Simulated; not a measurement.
# The vacancy V_O (site 1) in ZnP2O6 (C2/c) at charge +2

Aim: the structure, spin and electronic states of V_O (site 1) in ZnP2O6 (C2/c) with charge +2. The model is a cell of 72 host atoms with 1 O taken out.

Calculated with an electronic-structure code; plane-wave PAW DFT, PBEsol; relaxation and single points of a defect supercell at fixed charge in a uniform background.

### 1. The starting structure

The cell holds 71 atoms: 8 Zn, 16 P and 47 O. Its edges and angles: a = 10.196 Å, b = 9.464 Å, c = 13.214 Å, α = 50.2°, β = 61.9°, γ = 84.4°. It derives from ZnP2O6 (space group C2/c). Nearest the centre at fractional (0.479, 0.676, 0.447): P13 at 1.51 Å, Zn6 at 2.04 Å, Zn3 at 2.22 Å, O50 at 2.54 Å, O61 at 2.55 Å, O29 at 2.59 Å, O67 at 2.75 Å, O69 at 2.81 Å. The cell carries charge +2.

Known beforehand: the electronic dielectric constant, (2.92, 3.00, 2.95), and the static one, principal values (6.01, 7.97, 7.97), from a response run on this crystal (DFPT, PBEsol) at that run's own cell.

The cell's shortest repeat is 9.5 Å.

### 2. Relaxation, PBEsol

Each atom starts 0.05 Å or so off its site in a random direction. Forces are taken at one point at (¼, ¼, ¼). The cell holds 2 electrons fewer than the neutral one, with a uniform background that keeps it neutral on the whole.

The input, qp2.relax/input.yaml:

```yaml
crystal:
  lattice:
    - [-1.57311879, 8.88955154, 4.73855647]
    - [8.20324943, 0.0, 4.7203215]
    - [9.77636822, 8.88955154, -0.01823498]
  atoms:
    - { symbol: Zn, position: [0.18413438, 0.06586562, 0.43413438] }
    - { symbol: Zn, position: [0.18413438, 0.06586562, 0.93413438] }
    - { symbol: Zn, position: [0.68413438, 0.56586562, 0.43413438] }
    - { symbol: Zn, position: [0.68413438, 0.56586562, 0.93413438] }
    - { symbol: Zn, position: [0.31586562, 0.43413438, 0.06586562] }
    - { symbol: Zn, position: [0.31586562, 0.43413438, 0.56586562] }
    - { symbol: Zn, position: [0.81586562, 0.93413438, 0.06586562] }
    - { symbol: Zn, position: [0.81586562, 0.93413438, 0.56586562] }
    - { symbol: P, position: [0.21996012, 0.02428816, 0.1899619] }
    - { symbol: P, position: [0.21996012, 0.02428816, 0.6899619] }
    - { symbol: P, position: [0.71996012, 0.52428816, 0.1899619] }
    - { symbol: P, position: [0.71996012, 0.52428816, 0.6899619] }
    - { symbol: P, position: [0.4399619, 0.81578982, 0.46996012] }
    - { symbol: P, position: [0.4399619, 0.81578982, 0.96996012] }
    - { symbol: P, position: [0.9399619, 0.31578982, 0.46996012] }
    - { symbol: P, position: [0.9399619, 0.31578982, 0.96996012] }
    - { symbol: P, position: [0.28003988, 0.47571184, 0.3100381] }
    - { symbol: P, position: [0.28003988, 0.47571184, 0.8100381] }
    - { symbol: P, position: [0.78003988, 0.97571184, 0.3100381] }
    - { symbol: P, position: [0.78003988, 0.97571184, 0.8100381] }
    - { symbol: P, position: [0.0600381, 0.68421018, 0.03003988] }
    - { symbol: P, position: [0.0600381, 0.68421018, 0.53003988] }
    - { symbol: P, position: [0.5600381, 0.18421018, 0.03003988] }
    - { symbol: P, position: [0.5600381, 0.18421018, 0.53003988] }
    - { symbol: O, position: [0.14922367, 0.0433204, 0.10707653] }
    - { symbol: O, position: [0.14922367, 0.0433204, 0.60707653] }
    - { symbol: O, position: [0.64922367, 0.5433204, 0.10707653] }
    - { symbol: O, position: [0.64922367, 0.5433204, 0.60707653] }
    - { symbol: O, position: [0.35707653, 0.95037941, 0.39922367] }
    - { symbol: O, position: [0.35707653, 0.95037941, 0.89922367] }
    - { symbol: O, position: [0.85707653, 0.45037941, 0.39922367] }
    - { symbol: O, position: [0.85707653, 0.45037941, 0.89922367] }
    - { symbol: O, position: [0.35077633, 0.4566796, 0.39292347] }
    - { symbol: O, position: [0.35077633, 0.4566796, 0.89292347] }
    - { symbol: O, position: [0.85077633, 0.9566796, 0.39292347] }
    - { symbol: O, position: [0.85077633, 0.9566796, 0.89292347] }
    - { symbol: O, position: [0.14292347, 0.54962059, 0.10077633] }
    - { symbol: O, position: [0.14292347, 0.54962059, 0.60077633] }
    - { symbol: O, position: [0.64292347, 0.04962059, 0.10077633] }
    - { symbol: O, position: [0.64292347, 0.04962059, 0.60077633] }
    - { symbol: O, position: [0.19737734, 0.14712822, 0.22947684] }
    - { symbol: O, position: [0.19737734, 0.14712822, 0.72947684] }
    - { symbol: O, position: [0.69737734, 0.64712822, 0.22947684] }
    - { symbol: O, position: [0.69737734, 0.64712822, 0.72947684] }
    - { symbol: O, position: [0.47947684, 0.6760176, 0.44737734] }
    - { symbol: O, position: [0.47947684, 0.6760176, 0.94737734] }
    - { symbol: O, position: [0.97947684, 0.1760176, 0.44737734] }
    - { symbol: O, position: [0.97947684, 0.1760176, 0.94737734] }
    - { symbol: O, position: [0.09663666, 0.44198595, 0.40989306] }
    - { symbol: O, position: [0.09663666, 0.44198595, 0.90989306] }
    - { symbol: O, position: [0.59663666, 0.94198595, 0.40989306] }
    - { symbol: O, position: [0.59663666, 0.94198595, 0.90989306] }
    - { symbol: O, position: [0.15989306, 0.80148433, 0.34663666] }
    - { symbol: O, position: [0.15989306, 0.80148433, 0.84663666] }
    - { symbol: O, position: [0.65989306, 0.30148433, 0.34663666] }
    - { symbol: O, position: [0.65989306, 0.30148433, 0.84663666] }
    - { symbol: O, position: [0.40336334, 0.05801405, 0.09010694] }
    - { symbol: O, position: [0.40336334, 0.05801405, 0.59010694] }
    - { symbol: O, position: [0.90336334, 0.55801405, 0.09010694] }
    - { symbol: O, position: [0.90336334, 0.55801405, 0.59010694] }
    - { symbol: O, position: [0.34010694, 0.69851567, 0.15336334] }
    - { symbol: O, position: [0.34010694, 0.69851567, 0.65336334] }
    - { symbol: O, position: [0.84010694, 0.19851567, 0.15336334] }
    - { symbol: O, position: [0.84010694, 0.19851567, 0.65336334] }
    - { symbol: O, position: [0.02052316, 0.8239824, 0.05262266] }
    - { symbol: O, position: [0.02052316, 0.8239824, 0.55262266] }
    - { symbol: O, position: [0.52052316, 0.3239824, 0.05262266] }
    - { symbol: O, position: [0.52052316, 0.3239824, 0.55262266] }
    - { symbol: O, position: [0.30262266, 0.35287178, 0.27052316] }
    - { symbol: O, position: [0.30262266, 0.35287178, 0.77052316] }
    - { symbol: O, position: [0.80262266, 0.85287178, 0.27052316] }
    - { symbol: O, position: [0.80262266, 0.85287178, 0.77052316] }
  supercell: [1, 1, 1]
  defects: [{ vacancy: 44 }]
total_charge: 2
basis:
  ecutwfc: 420
  xc_grid: 2
hamiltonian:
  xc: pbesol
kpoints:
  mp_grid: { grid: [1, 1, 1], shift: [0.25, 0.25, 0.25] }
scf:
  occupations: { method: fixed }
  max_iter: 100
output:
  forces: true
  charged_corrections:
    epsilon: [2.92, 3.0, 2.95]
    static_epsilon: [[6.07, 0.0, -0.33], [0.0, 7.97, 0.0], [-0.33, 0.0, 7.91]]
relax:
  f_tol: 0.02
  max_steps: 80
  random_displacement: { amplitude: 0.05, seed: 1271 }
checkpoint:
  write: "../qp2.relax.run"
  compress: false
  write_wavefunctions: true
  write_every: 100000
```

Started as:

```sh
dft run input.yaml --threads 4 --pin off --max-ram 7536MiB --backend cpu --events-out ev --progress --plain --runs-dir out
```

Numbers of over 12 decimals in the logs are rounded to 6 here.

Log:

```text
[... repeated set-up lines and file paths are left out, and long positions are rounded to six places ...]
Engine: dft, aarch64-unknown-linux-gnu
Pseudopotentials: kind: paw
Pseudopotential: Zn, paw, valence charge 12, recommended cutoff 420 eV (normal), Zn.paw
Pseudopotential: P, paw, valence charge 5, recommended cutoff 420 eV (normal), P.paw
Pseudopotential: O, paw, valence charge 6, recommended cutoff 420 eV (normal), O.paw
Functional definition: PBEsol
  exchange = pbesol_x
  correlation = pbesol_c
Crystal: 71 atoms, lattice volume = 823.122 Å³
Basis set: ecut = 420 eV, 16069 PW (Γ), exchange–correlation on 144×128×180 points (8 copies of the dense FFT grid, shifted against one another)
Bands: 299, of which v1, the nominal top of the filled ones, is band 228 counted from 1 (227 counted from 0)
Symmetry: 1 space group operations
k-points: 1
Non-local potential: Zn, projectors of the file, l = 0: 2, l = 1: 2, l = 2: 3, l = 3: 1
Non-local potential: P, projectors of the file, l = 0: 2, l = 1: 2, l = 2: 2
Non-local potential: O, projectors of the file, l = 0: 2, l = 1: 2, l = 2: 1
PAW form: soft (Blöchl's): semilocal exchange-correlation on the pseudo side does not see the compensation charge
PAW frozen core: Zn, regenerated for the run's functional, and the local potential with it (the file was generated under x = pbe(κ = 0.804, μ = 0.219515), c = pbe(β = 0.066725))
PAW frozen core: P, regenerated for the run's functional, and the local potential with it (the file was generated under x = pbe(κ = 0.804, μ = 0.219515), c = pbe(β = 0.066725))
PAW frozen core: O, regenerated for the run's functional, and the local potential with it (the file was generated under x = pbe(κ = 0.804, μ = 0.219515), c = pbe(β = 0.066725))
PAW one-centre angular grid: Zn, 590 points (default); XC on 64 Gauss nodes
PAW one-centre angular grid: P, 110 points (default); XC on 64 Gauss nodes
PAW one-centre angular grid: O, 110 points (default); XC on 64 Gauss nodes
Initial density: superposition of atomic densities (neutral atoms scaled as one to the charged cell's electrons: chi_scale 0, normalization atom), corrected by the library's trained network
Initial wavefunctions: pseudopotential atomic-orbital guess
Functional: x = pbesol(κ = 0.804, μ = 0.123457), c = pbesol(β = 0.046)
SCF iter   1: F=—  HF=-64481.838051 eV  |F-HF|=—  |Δ(HF+E_count)|=         —  Δρ=2.00e-2  dr2=8.67e0  ethr=1.77e-3  ⟨swp⟩=6.0  Hψ=1052  notcnv=0  defer=69
preconditioner: auto → Resta (q_TF=auto, 2.473 Å⁻¹)  ε∞=4.0  [insulator: Δε(μ)=1.330 eV  Ē_g=15.903 eV  n_scr=192 (ndim 8)  ℏωp=27.6 eV  f_vac=0.104  ε∞_Penn≈4.0]
SCF iter   2: F=—  HF=-64480.300916 eV  |F-HF|=—  |Δ(HF+E_count)|=    1.54e0  Δρ=2.42e-2  dr2=8.37e0  ethr=1.77e-3  ⟨swp⟩=4.0  Hψ=495  notcnv=0  defer=69
SCF iter   3: F=—  HF=-64480.396435 eV  |F-HF|=—  |Δ(HF+E_count)|=   9.55e-2  Δρ=1.46e-2  dr2=4.06e0  ethr=1.77e-3  ⟨swp⟩=3.0  Hψ=235  notcnv=0  defer=69
SCF iter   4: F=—  HF=-64479.988015 eV  |F-HF|=—  |Δ(HF+E_count)|=   4.08e-1  Δρ=1.05e-2  dr2=2.08e0  ethr=8.91e-4  ⟨swp⟩=3.0  Hψ=310  notcnv=0  defer=69
SCF iter   5: F=—  HF=-64480.198851 eV  |F-HF|=—  |Δ(HF+E_count)|=   2.11e-1  Δρ=2.27e-2  dr2=8.23e0  ethr=4.56e-4  ⟨swp⟩=3.0  Hψ=289  notcnv=0  defer=69  recentre
SCF iter   6: F=—  HF=-64479.866779 eV  |F-HF|=—  |Δ(HF+E_count)|=   3.32e-1  Δρ=1.68e-2  dr2=4.79e0  ethr=4.56e-4  ⟨swp⟩=2.0  Hψ=362  notcnv=0  defer=69
SCF iter   7: F=—  HF=-64479.867540 eV  |F-HF|=—  |Δ(HF+E_count)|=   7.62e-4  Δρ=8.48e-3  dr2=1.50e0  ethr=4.56e-4  ⟨swp⟩=2.0  Hψ=233  notcnv=0  defer=69
SCF iter   8: F=—  HF=-64479.841505 eV  |F-HF|=—  |Δ(HF+E_count)|=   2.60e-2  Δρ=7.60e-3  dr2=1.24e0  ethr=3.29e-4  ⟨swp⟩=2.0  Hψ=234  notcnv=0  defer=68
SCF iter   9: F=—  HF=-64479.833336 eV  |F-HF|=—  |Δ(HF+E_count)|=   8.17e-3  Δρ=6.86e-3  dr2=9.88e-1  ethr=2.73e-4  ⟨swp⟩=2.0  Hψ=233  notcnv=0  defer=68
SCF iter  10: F=—  HF=-64479.857966 eV  |F-HF|=—  |Δ(HF+E_count)|=   2.46e-2  Δρ=2.07e-2  dr2=6.84e0  ethr=2.17e-4  ⟨swp⟩=1.0  Hψ=232  notcnv=0  defer=69  recentre
SCF iter  11: F=—  HF=-64479.842172 eV  |F-HF|=—  |Δ(HF+E_count)|=   1.58e-2  Δρ=1.92e-2  dr2=5.86e0  ethr=2.17e-4  ⟨swp⟩=1.0  Hψ=232  notcnv=0  defer=69
SCF iter  12: F=—  HF=-64479.820981 eV  |F-HF|=—  |Δ(HF+E_count)|=   2.12e-2  Δρ=4.84e-3  dr2=3.15e-1  ethr=2.17e-4  ⟨swp⟩=2.0  Hψ=289  notcnv=0  defer=68
SCF iter  13: F=—  HF=-64479.811120 eV  |F-HF|=—  |Δ(HF+E_count)|=   9.86e-3  Δρ=4.74e-3  dr2=4.25e-1  ethr=6.90e-5  ⟨swp⟩=2.0  Hψ=234  notcnv=0  defer=68
SCF iter  14: F=—  HF=-64479.800710 eV  |F-HF|=—  |Δ(HF+E_count)|=   1.04e-2  Δρ=2.78e-3  dr2=9.10e-2  ethr=6.90e-5  ⟨swp⟩=1.0  Hψ=232  notcnv=0  defer=68
SCF iter  15: F=—  HF=-64479.796201 eV  |F-HF|=—  |Δ(HF+E_count)|=   4.51e-3  Δρ=6.79e-3  dr2=8.51e-1  ethr=2.00e-5  ⟨swp⟩=2.0  Hψ=309  notcnv=0  defer=69  recentre
SCF iter  16: F=—  HF=-64479.800548 eV  |F-HF|=—  |Δ(HF+E_count)|=   4.35e-3  Δρ=3.93e-3  dr2=2.73e-1  ethr=2.00e-5  ⟨swp⟩=2.0  Hψ=233  notcnv=0  defer=69
SCF iter  17: F=—  HF=-64479.795415 eV  |F-HF|=—  |Δ(HF+E_count)|=   5.13e-3  Δρ=6.08e-3  dr2=7.10e-1  ethr=2.00e-5  ⟨swp⟩=2.0  Hψ=286  notcnv=0  defer=69  recentre
SCF iter  18: F=—  HF=-64479.795665 eV  |F-HF|=—  |Δ(HF+E_count)|=   2.50e-4  Δρ=3.11e-3  dr2=1.88e-1  ethr=2.00e-5  ⟨swp⟩=2.0  Hψ=233  notcnv=0  defer=69
SCF iter  19: F=—  HF=-64479.797246 eV  |F-HF|=—  |Δ(HF+E_count)|=   1.58e-3  Δρ=7.17e-3  dr2=9.78e-1  ethr=2.00e-5  ⟨swp⟩=2.0  Hψ=291  notcnv=0  defer=69  recentre
SCF iter  20: F=—  HF=-64479.794364 eV  |F-HF|=—  |Δ(HF+E_count)|=   2.88e-3  Δρ=1.71e-3  dr2=3.99e-2  ethr=2.00e-5  ⟨swp⟩=1.0  Hψ=232  notcnv=0  defer=69
SCF iter  21: F=—  HF=-64479.793722 eV  |F-HF|=—  |Δ(HF+E_count)|=   6.42e-4  Δρ=1.30e-3  dr2=2.75e-2  ethr=8.75e-6  ⟨swp⟩=2.0  Hψ=233  notcnv=0  defer=69
SCF iter  22: F=—  HF=-64479.793041 eV  |F-HF|=—  |Δ(HF+E_count)|=   6.81e-4  Δρ=6.04e-4  dr2=5.94e-3  ethr=6.02e-6  ⟨swp⟩=2.0  Hψ=236  notcnv=0  defer=69
SCF iter  23: F=—  HF=-64479.793395 eV  |F-HF|=—  |Δ(HF+E_count)|=   3.54e-4  Δρ=1.83e-3  dr2=5.57e-2  ethr=1.30e-6  ⟨swp⟩=2.0  Hψ=352  notcnv=0  defer=69
SCF iter  24: F=—  HF=-64479.792957 eV  |F-HF|=—  |Δ(HF+E_count)|=   4.38e-4  Δρ=5.47e-4  dr2=3.44e-3  ethr=1.30e-6  ⟨swp⟩=1.0  Hψ=232  notcnv=0  defer=69
SCF iter  25: F=—  HF=-64479.792883 eV  |F-HF|=—  |Δ(HF+E_count)|=   7.41e-5  Δρ=3.78e-4  dr2=2.41e-3  ethr=7.55e-7  ⟨swp⟩=2.0  Hψ=413  notcnv=0  defer=69
SCF iter  26: F=—  HF=-64479.792832 eV  |F-HF|=—  |Δ(HF+E_count)|=   5.16e-5  Δρ=2.00e-4  dr2=5.44e-4  ethr=5.28e-7  ⟨swp⟩=1.0  Hψ=232  notcnv=0  defer=69
[...]
relax step   5: F+E_penalty+E_count = -64483.88946984 eV  Δ(F+E_penalty+E_count) = -4.363e-1 eV  max|allowed force component| = 1.028e0 eV/Å  Δτ_max = 0.2000 Å  (7 SCF iters, dr2 threshold 1.00e-4 eV, accepted)
relax step   6: F+E_penalty+E_count = -64484.09325013 eV  Δ(F+E_penalty+E_count) = -2.038e-1 eV  max|allowed force component| = 8.111e-1 eV/Å  Δτ_max = 0.2000 Å  (8 SCF iters, dr2 threshold 1.00e-4 eV, accepted)
relax step   7: F+E_penalty+E_count = -64484.28169956 eV  Δ(F+E_penalty+E_count) = -1.884e-1 eV  max|allowed force component| = 5.797e-1 eV/Å  Δτ_max = 0.2000 Å  (6 SCF iters, dr2 threshold 1.00e-4 eV, accepted)
relax step   8: F+E_penalty+E_count = -64484.46109400 eV  Δ(F+E_penalty+E_count) = -1.794e-1 eV  max|allowed force component| = 6.745e-1 eV/Å  Δτ_max = 0.1907 Å  (7 SCF iters, dr2 threshold 1.00e-4 eV, accepted)
relax step   9: F+E_penalty+E_count = -64484.62140526 eV  Δ(F+E_penalty+E_count) = -1.603e-1 eV  max|allowed force component| = 1.220e0 eV/Å  Δτ_max = 0.1952 Å  (7 SCF iters, dr2 threshold 1.00e-4 eV, accepted)
relax step  10: F+E_penalty+E_count = -64484.70502220 eV  Δ(F+E_penalty+E_count) = -8.362e-2 eV  max|allowed force component| = 1.202e0 eV/Å  Δτ_max = 0.0669 Å  (6 SCF iters, dr2 threshold 1.00e-4 eV, accepted)
relax step  11: F+E_penalty+E_count = -64484.73029877 eV  Δ(F+E_penalty+E_count) = -2.528e-2 eV  max|allowed force component| = 7.200e-1 eV/Å  Δτ_max = 0.2000 Å  (7 SCF iters, dr2 threshold 1.00e-4 eV, accepted)
relax step  12: F+E_penalty+E_count = -64484.43328709 eV  Δ(F+E_penalty+E_count) = +2.970e-1 eV  max|allowed force component| = 1.607e0 eV/Å  Δτ_max = 0.2000 Å  (8 SCF iters, dr2 threshold 1.00e-4 eV, rejected (line search))
relax step  13: F+E_penalty+E_count = -64484.86863309 eV  Δ(F+E_penalty+E_count) = -1.383e-1 eV  max|allowed force component| = 1.288e-1 eV/Å  Δτ_max = 0.1000 Å  (11 SCF iters, accepted)
relax step  14: F+E_penalty+E_count = -64484.85406889 eV  Δ(F+E_penalty+E_count) = +1.456e-2 eV  max|allowed force component| = 1.968e-1 eV/Å  Δτ_max = 0.1000 Å  (9 SCF iters, dr2 threshold 1.04e-6 eV, rejected (line search))
relax step  15: F+E_penalty+E_count = -64484.87902008 eV  Δ(F+E_penalty+E_count) = -1.039e-2 eV  max|allowed force component| = 1.123e-1 eV/Å  Δτ_max = 0.0311 Å  (9 SCF iters, accepted)
relax step  16: F+E_penalty+E_count = -64484.88364209 eV  Δ(F+E_penalty+E_count) = -4.622e-3 eV  max|allowed force component| = 5.732e-2 eV/Å  Δτ_max = 0.0404 Å  (7 SCF iters, dr2 threshold 7.89e-7 eV, accepted)
relax step  17: F+E_penalty+E_count = -64484.88429455 eV  Δ(F+E_penalty+E_count) = -6.525e-4 eV  max|allowed force component| = 1.947e-2 eV/Å  Δτ_max = 0.0102 Å  (6 SCF iters, dr2 threshold 8.56e-7 eV, accepted)
iter 1 solved again at ethr=1.04e-10 eV; its pass at ethr=3.10e-3 eV (dr2=4.76e-7 eV) is discarded
SCF iter   1: F=—  HF=-64484.884289 eV  |F-HF|=—  |Δ(HF+E_count)|=         —  Δρ=7.49e-6  dr2=4.76e-7  ethr=1.04e-10  ⟨swp⟩=1.0  Hψ=677  notcnv=0  defer=68
SCF iter   2: F=—  HF=-64484.884295 eV  |F-HF|=—  |Δ(HF+E_count)|=   6.10e-6  Δρ=3.61e-6  dr2=1.70e-7  ethr=1.04e-10  ⟨swp⟩=2.0  Hψ=397  notcnv=0  defer=68
SCF iter   3: F=-64484.884295 eV  HF=-64484.884295 eV  |F-HF|=2.12e-8  |Δ(HF+E_count)|=   2.30e-8  Δρ=2.24e-6  dr2=7.70e-8  ethr=2.19e-11  ⟨swp⟩=4.0  Hψ=911  notcnv=0
SCF 18 converged in 3 iterations: F = -64484.884295 eV  dr2 = 7.70e-8
relax step  18: F+E_penalty+E_count = -64484.88429479 eV  Δ(F+E_penalty+E_count) = -2.394e-7 eV  max|allowed force component| = 1.956e-2 eV/Å  Δτ_max = 0.0000 Å  (3 SCF iters, accepted)
NSCF: frozen V_eff on 1 k-points
the band table was solved once a step of the walk had ended and its energy, with any forces and stress, was formed, with the checks that follow a solve (1431 applications of the Hamiltonian). They found nothing against the state; [...]
SCF converged after 3 iterations
Free energy (F): -64484.884295 eV
Harris-Foulkes:  -64484.884295 eV  (|F-HF|=2.12e-8)
Internal energy: -64484.884295 eV  (E = F + TS)
E sigma→0 (E₀):  -64484.884295 eV
Fermi energy:    4.291165 eV
--- Per-component energies (eV) ---
  E_band       = -1195.170187
  E_kinetic    = 10583.001351
  E_local      = -38254.859071  (includes V_loc(G=0)·N_el)
  E_nonlocal   = 7751.989335
  E_hartree    = 14802.099063
  E_xc         = -5479.662278
  E_vxc        = -5778.112015  (∫ρ·V_xc dr)
  E_paw        = -30437.015412  (= ΣΔE_a)
  E_vpaw       = -5101.503510  (= ΣTr[D̂ρ^β])
  E_aug_tail   = 0.114325  (compensation charges beyond the density's cutoff)
  E_ewald      = -23459.326515
  E_core_change = 8.774908  (= ΣΔE_core)
  E_smearing   = -0.000000  (= −TS)
  E_closure    = 0.000000  (closes the sum)
  E_deformation_potential = 25.362456  (in the stress; not in F)
  Σ components = -64484.884295   (vs F -64484.884295, Δ=0.00e0)
--- Forces (eV/Å), atoms counted from 1 ---
  atom   1  Zn     0.00011527    -0.00116974    -0.00149068
  atom   2  Zn     0.00226014     0.00218389    -0.00162901
  atom   3  Zn    -0.00422855     0.00874888     0.00360959
  [... 2 atoms left out ...]
  atom   6  Zn     0.00469127     0.00258252    -0.01006398
  [... 6 atoms left out ...]
  atom  13  P     -0.00312514    -0.00541527     0.00214942
  [... 15 atoms left out ...]
  atom  29  O      0.00550602    -0.00176768    -0.00384942
  [... 13 atoms left out ...]
  atom  43  O      0.00371805     0.00295206     0.00071900
  [... 6 atoms left out ...]
  atom  50  O      0.00901508     0.01190664     0.00435518
  [... 10 atoms left out ...]
  atom  61  O     -0.00621185     0.00068297    -0.00769644
  [... 5 atoms left out ...]
  atom  67  O      0.00843267    -0.00236996     0.00218249
  [... 1 atom left out ...]
  atom  69  O     -0.00317543    -0.00579396    -0.00041866
  atom  70  O     -0.00003717    -0.00359169    -0.00495113
  [... 1 atom left out ...]
  max |Σ_I F_I| component: 9.43e-5 eV/Å
--- Charged-cell corrections in eV (Makov–Payne, q = +2.000 e, ε = [[6.070, 0.000, -0.330], [0.000, 7.970, 0.000], [-0.330, 0.000, 7.910]]) ---
  F (periodic)     = -64484.884295  (uncorrected; the corrections below are reported, never added to it)
  E_corr1          = +1.206293  (monopole, q²α_M/2ε̄L, of the cell on which ε is isotropic)
  F Makov-Payne    = -64483.678001  (F + E_corr1; no measured alignment; for a localised charge, not one spread in a band: unchecked)
  no potential alignment in this run, which stands beside a crystal: run the host's input off dft write-host-input, and read the two finished runs by dft place-levels (neither reads a slab, a wire or a sheet, whose cell leaves a vacuum)
--- Band table (eV) ---
  k-point 0: bands = ["-17.9402", "-17.3808", "-17.2182", "-17.1800", [... 291 left out ...] "15.1216", "15.1794", "15.2617", "15.3532"]
--- Relaxed structure (18 steps of the walk, 16 accepted, 0 SCFs on fresh bases) ---
  F+E_penalty+E_count = -64484.88429479 eV   max|allowed force component| = 1.956e-2 eV/Å
  atoms:
    - { symbol: Zn, position: [0.178892, 0.080337, 0.418628] }
    - { symbol: Zn, position: [0.184632, 0.059851, 0.937869] }
    - { symbol: Zn, position: [0.703751, 0.559911, 0.431789] }
    [... 2 atoms left out ...]
    - { symbol: Zn, position: [0.294870, 0.411917, 0.576570] }
    [... 6 atoms left out ...]
    - { symbol: P, position: [0.427415, 0.919979, 0.510094] }
    [... 15 atoms left out ...]
    - { symbol: O, position: [0.379953, 1.013909, 0.396820] }
    [... 13 atoms left out ...]
    - { symbol: O, position: [0.693405, 0.642463, 0.236792] }
    [... 6 atoms left out ...]
    - { symbol: O, position: [0.602226, 0.939396, 0.443371] }
    [... 10 atoms left out ...]
    - { symbol: O, position: [0.326723, 0.707717, 0.656835] }
    [... 5 atoms left out ...]
    - { symbol: O, position: [0.510978, 0.313328, 0.553535] }
    [... 1 atom left out ...]
    - { symbol: O, position: [0.304941, 0.372128, 0.752306] }
    - { symbol: O, position: [0.767818, 0.845209, 0.289594] }
    [... 1 atom left out ...]
```

Wall time 3.3 min (4 threads of Arm Neoverse V2, shared host); peak memory 1.7 GiB; 13 min of CPU time.

(Part 1 of 2 ends here.)

[Logs are printed without paths, hosts, clocks, repeated set-up lines and the standing remarks that a program may print on its own settings, such as how far it seeks lower states.]

[Hosts, paths, dates, database ids (printed as entryN), source tags and the programs' standing remarks are cut or masked in the printed files.]

[A defect's name tells the site on which it was built; relaxed atoms can leave that site.]

[For some hosts the program warned that the k-mesh of the response run may be too coarse for force constants and the static dielectric constant; such warnings are not shown here.]
